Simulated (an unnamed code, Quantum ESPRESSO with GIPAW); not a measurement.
## Shieldings and field gradients in MgO2

Aim: the magnetic shielding tensor of every site in MgO2 and the field gradients at its nuclei.

Program: Quantum ESPRESSO with GIPAW 8.0dev (patched build). Level of theory: DFT, PBE, plane-wave PAW (pslibrary 1.0.0 recipes), scalar-relativistic, GIPAW; a patched development version of the program. Results are calculated unless marked as measured.

Report form: the programs' logs are mostly left out.

## Step 1: Set-up

It takes space group R-3m (No. 166, trigonal). Conventional cell: a = 3.206 Å, b = 3.206 Å, c = 10.461 Å, α = 90.00°, β = 90.00°, γ = 120.00°. Mg has 6 O at 2.10 Å nearest. Nearest to O lie 1 O at 1.49 Å and 3 Mg at 2.10 Å. Farther neighbours and most contacts between anions are not listed.

As a file:

```cif
data_structure
_symmetry_space_group_name_H-M 'R-3m:H'
_symmetry_Int_Tables_number 166
_cell_length_a 3.2057
_cell_length_b 3.2057
_cell_length_c 10.4611
_cell_angle_alpha 90.000
_cell_angle_beta 90.000
_cell_angle_gamma 120.000
_cell_volume 93.10
loop_
_atom_site_label
_atom_site_type_symbol
_atom_site_symmetry_multiplicity
_atom_site_Wyckoff_symbol
_atom_site_fract_x
_atom_site_fract_y
_atom_site_fract_z
_atom_site_occupancy
Mg1 Mg 3 a 0.00000 0.00000 0.00000 1
O1 O 6 c 0.66667 0.33333 0.90448 1
```

The cell is a computed entry of the Materials Project; it need not be the form that is stable at ambient conditions.

This structure had its atoms and cell relaxed beforehand (DFT, PBE, plane-wave PAW, default files (PAW set soft_2), scalar-relativistic, the unnamed code), starting from the database entry, since shieldings follow bond lengths closely.

## Step 2: The SCF step

First the ground state. The response equations take the occupied wavefunctions as exact, so conv_thr is set much tighter than for an energy. No empty states are asked for: the response is solved without them. The mesh has a spacing of 0.40 Å⁻¹ at most. The PAW files were made with ld1.x from the pslibrary 1.0.0 recipes, with GIPAW reconstruction switched on.

scf.in

```
&control
  calculation = 'scf'
  prefix = 'x'
  outdir = './tmp/'
  pseudo_dir = './'
/
&system
  ibrav = 0
  nat = 3
  ntyp = 2
  ecutwfc = 65
  ecutrho = 390
  nbnd = 11
/
&electrons
  conv_thr = 1.0d-10
  mixing_beta = 0.7
  electron_maxstep = 100
/
ATOMIC_SPECIES
  Mg 24.305 Mg.pbe-spnl-kjpaw_psl.1.0.0-gipaw.UPF
  O 15.999 O.pbe-n-kjpaw_psl.1.0.0-gipaw.UPF
CELL_PARAMETERS angstrom
  1.60287356 0.92541948 3.48704366
  -1.60287356 0.92541948 3.48704366
  -0.00000000 -1.85083896 3.48704366
ATOMIC_POSITIONS crystal
  Mg 0.00000000 0.00000000 0.00000000
  O 0.57115073 0.57115073 0.57115073
  O 0.42884927 0.42884927 0.42884927
K_POINTS automatic
  6 6 6 0 0 0
```

The run is started by

```sh
$ mpirun -np 2 pw.x -nk 2 -in scf.in > scf.out
```

It converged in 34 cycles to an estimated accuracy of 7e-11 Ry, on 32 irreducible k-points.

## Step 3: Shieldings

A uniform field breaks periodicity, so gipaw.x applies it as a wave of small q and takes the limit. It solves for the first-order states, builds the induced current and gets the field at each nucleus by Biot–Savart; the PAW spheres add what the smooth waves miss near the nuclei. pawproj makes the reconstruction use the PAW data sets' own projectors.

nmr.in

```
&inputgipaw
  job = 'nmr'
  prefix = 'x'
  tmp_dir = './tmp/'
  restart_mode = 'from_scratch'
  verbosity = 'low'
  q_gipaw = 0.01
  spline_ps = .true.
  conv_threshold = 1.0d-14
  use_nmr_macroscopic_shape = .true.
  pawproj(1) = .true.
  pawproj(2) = .true.
/
```

The run is started by

```sh
$ mpirun -np 2 gipaw.x -nk 2 -in nmr.in > nmr.out
```

The f-sum rule is met to 0.0027 of 17.8 (0.02 %). Converged shieldings require that this miss be small, but a small miss does not prove them. gipaw.x warns that with these symmetry operations the susceptibility and the shape term are unreliable; the other terms are not touched.

From the symmetric part of each tensor, with principal values σ11 ≤ σ22 ≤ σ33: σ_iso is their mean, the span is σ33 − σ11 and the skew 3(σ_iso − σ22)/span. (gipaw.x prints an anisotropy in another convention.)

```csv
site,atom no.,atoms in cell,σ_iso (ppm),span (ppm),skew
Mg,1,1,553.5,57.9,-1.00
O,2,2,43.6,318.2,1.00
```

The printed totals hold a macroscopic shape term of 7.0 ppm, which is taken off the shieldings here and below (some reference lines add a sphere's term back, as they say). It is the term of a spherical sample, from the valence susceptibility, a rough estimate, since the susceptibility converges slowly and lacks part of the PAW terms, above all in hexagonal and trigonal cells. Differences within the crystal don't depend on it, but shieldings of different compounds can't be compared to better than a few ppm without it.

An axis of order three or more runs through Mg and O, so two principal values coincide and the skew is ±1. In this run the largest span is that of O (site symmetry 3m), with principal values -62.4, -62.4 and 255.7 ppm. On O the most shielded direction lies along its short bond to O: a field along the bond can't mix the bonding orbital with those across it, so the paramagnetic term is smallest there.

How the isotropic values are made up (ppm). The core part is that of the free atom's core; bare is the current of the smooth valence states; the last two are what the PAW spheres add to the diamagnetic and the paramagnetic current:

```
site   core  bare  reconstruction, dia  reconstruction, para
  Mg  412.8  95.0                169.2                -123.5
   O  271.1   5.8                 16.9                -250.1
```

## Step 4: Electric field gradients

17O and 25Mg have a quadrupole moment, which couples to the field gradient and broadens the lines. The gradient is a property of the ground-state density and needs no response; it is taken from a second code that counts the whole PAW charge. C_Q = eQV_zz/h, with Q = -0.02558 barn for 17O, 0.1994 barn for 25Mg.

This step: DFT, PBE, plane-wave PAW, default files (PAW set soft_2), scalar-relativistic, field gradients (unnamed code), on the same atoms.

input.yaml

```yaml
crystal:
  lattice:
    - [1.6028735573, 0.9254194798, 3.4870436613]
    - [-1.6028735573, 0.9254194798, 3.4870436613]
    - [0.0, -1.8508389596, 3.4870436613]
  atoms:
    - { symbol: Mg, position: [0.0, 0.0, 0.0] }
    - { symbol: O, position: [0.5711507262, 0.5711507262, 0.5711507262] }
    - { symbol: O, position: [0.4288492738, 0.4288492738, 0.4288492738] }
kpoints:
  mp_grid: { grid: [6, 6, 6] }
scf:
  occupations: { method: fixed }
hamiltonian:
  xc: pbe
output:
  forces: false
  stress: false
  efg: { quadrupole_moments_barn: { Mg: 0.1994, O: -0.02558 } }
```

The run is started by

```sh
$ dft run input.yaml --threads 2 --pin off --max-ram 4096MiB --backend cpu --events-out ev --progress --plain --runs-dir out
```

It took 1.4 s on 2 threads; peak memory 0.26 GiB; 2.1 s of CPU time.

gipaw.x (job efg) gives them too; on PAW files it lacks the augmentation charge of neighbouring atoms. V_zz in 10²¹ V/m²:

```csv
site,unnamed code,gipaw.x,"η_Q, first","η_Q, second"
Mg,1.034,0.585,0.00,0.00
O,29.103,29.598,0.00,0.00
```

Among gradients over 0.05 the ratio is farthest from one on Mg, by 43 %; the first column is used below.

Among nuclei of half-integer spin the second-order effect is largest for 17O on O (spin 5/2, C_Q -18.00 MHz): at 9.4 T it moves the centre of gravity of the MAS line by -660 ppm from δ_iso, and by a quarter of that at twice the field, by δ_Q = −(3/40)(C_Q/ν0)²(1 + η²/3)[I(I+1) − 3/4]/[I²(2I−1)²] × 10⁶ ppm with ν0 = 54.3 MHz. A line so broad is out of reach of MAS and is recorded static.

## Step 5: NMR parameters by site

Covalently bonded atoms count as neighbours within 1.18 times the sum of their radii. Otherwise a cation's neighbours lie within 1.2 times its shortest bond (1.3 for large cations, each anion's radius taken off where they differ), and an anion's are the cations that count it.

```
site  atom no.  atoms in cell   surroundings     bonds (Å)  σ_iso (ppm)  C_Q (MHz)   η_Q
  Mg         1              1           MgO6         2.103        553.5       4.98  0.00
   O         2              2  bound to OMg3  1.49 to 2.10         43.6     -18.00  0.00
```

Simulated spectrum: 17O static powder, 9.4 T (54.3 MHz), central transition to second order, lines broadened by 72 ppm; the axis counts ppm from the isotropic position of O, as −Δσ; rigid lattice, with dipolar and J couplings and satellite transitions left out.

| offset (ppm) | intensity |
| --- | --- |
| 1777 | 0.00 |
| 1638 | 0.00 |
| 1499 | 0.01 |
| 1360 | 0.42 |
| 1317 | 0.71 |
| 1232 | 0.41 |
| 1092 | 0.27 |
| 953 | 0.22 |
| 825 | 0.19 |
| 686 | 0.17 |
| 547 | 0.16 |
| 418 | 0.15 |
| 279 | 0.14 |
| 140 | 0.14 |
| 1 | 0.13 |
| -128 | 0.13 |
| -267 | 0.17 |
| -406 | 0.18 |
| -534 | 0.18 |
| -673 | 0.18 |
| -812 | 0.19 |
| -941 | 0.19 |
| -1080 | 0.20 |
| -1219 | 0.21 |
| -1358 | 0.22 |
| -1487 | 0.23 |
| -1626 | 0.25 |
| -1765 | 0.28 |
| -1893 | 0.32 |
| -2032 | 0.39 |
| -2172 | 0.61 |
| -2246 | 1.00 |
| -2300 | 0.43 |
| -2439 | 0.01 |
| -2578 | 0.00 |
| -2707 | 0.00 |

Most prominent maxima (ppm: height): 1317: 0.71, -2246: 1.00.

Simulated spectrum: 25Mg fast MAS, 7.05 T (18.4 MHz), central transition to second order, lines broadened by 13 ppm; the axis counts ppm from the isotropic position of Mg, as −Δσ; rigid lattice, with dipolar and J couplings and satellite transitions left out.

offset (ppm), intensity and a bar:
```
      -66       0.00 
     -101       0.00 
     -136       0.02 #
     -163       1.00 ##############################
     -171       0.75 #######################
     -203       0.39 ############
     -238       0.30 #########
     -273       0.26 ########
     -305       0.24 #######
     -340       0.22 #######
     -375       0.21 ######
     -407       0.21 ######
     -442       0.20 ######
     -477       0.20 ######
     -512       0.21 ######
     -545       0.22 ######
     -580       0.23 #######
     -615       0.27 ########
     -647       0.33 ##########
     -682       0.73 ######################
     -685       0.75 ######################
     -717       0.05 #
     -749       0.04 #
     -784       0.04 #
     -819       0.03 #
     -854       0.03 #
     -886       0.03 #
     -921       0.03 #
     -956       0.03 #
     -989       0.03 #
    -1024       0.03 #
    -1059       0.03 #
    -1091       0.03 #
    -1126       0.00 
    -1161       0.00 
    -1193       0.00
```

Most prominent maxima (ppm: height): -163: 1.00, -685: 0.75.

## Step 6: Other settings and structures

Each row names what was changed: the structure as given shows what the relaxation did; another mesh tests the sampling of the zone; another functional shows how far the paramagnetic term hangs on the exchange-correlation form; GIPAW's default projectors test the reconstruction.

Changes of σ_iso (ppm) against the run above (PBE, cutoffs 65 and 390 Ry, mesh 6×6×6). A run is marked as doubtful where the f-sum miss passes 0.015 electrons, or that much for each three atoms in larger cells (with Tl, Pb, Hg, Bi or Sn a third of that, or a mesh spacing over 0.26 Å⁻¹), or where the susceptibility is unphysically large.

```
                   run  f-sum miss     Mg      O
    structure as given      0.0028   +0.2   -4.8
   mesh 3×3×3 (marked)        0.22   -4.6   -8.7
   mesh 4×4×4 (marked)       0.046   -1.6  -16.7
                   LDA      0.0033  -11.4  -12.7
GIPAW's own projectors      0.0027   +2.6   -1.7
```

The largest move is -16.7 ppm, on O, from mesh 4×4×4.

## Step 7: Outcome

```json
{"17O shielding without shape term": "43.6 ppm", "17O size of C_Q": "18.00 MHz", "25Mg shielding without shape term": "553.5 ppm", "25Mg size of C_Q": "4.98 MHz"}
```

In words: 17O has one site (bound to OMg3), with isotropic shielding 43.6 ppm (shape term left out) and C_Q -18.00 MHz. A shift needs a reference, δ = σ_ref − σ, fixed on measured compounds; for 17O of this kind at this level too few were at hand, or they scattered too widely about a line, so none is given. A finer mesh and a higher cutoff were not carried through on these files. The largest change with the functional is 12.7 ppm in absolute shielding; part of that drops out once each functional has its own reference line. In PBE checks against another PAW code, field gradients made this way came out 2 to 6 % larger on O (three silicas and corundum) and 10 % smaller on Al (corundum alone). This build of gipaw.x prints that it is not audited and that its numbers are no references by themselves. It also reports spline_ps as false although the input sets it; why was not traced. pw.x warned of eigenvalues not converged in some cycles of 6 ground-state runs, which then met the threshold.

[Logs are printed without paths, hosts, clocks, repeated set-up lines and the standing remarks that a program may print on its own settings, such as how far it seeks lower states.]

[Hosts, paths, dates, database ids (printed as entryN), source tags and the programs' standing remarks are cut or masked in the printed files.]

[Where no reference line passes its bar on scatter, no shift is given, so a measured shift of this compound may stand uncompared.]
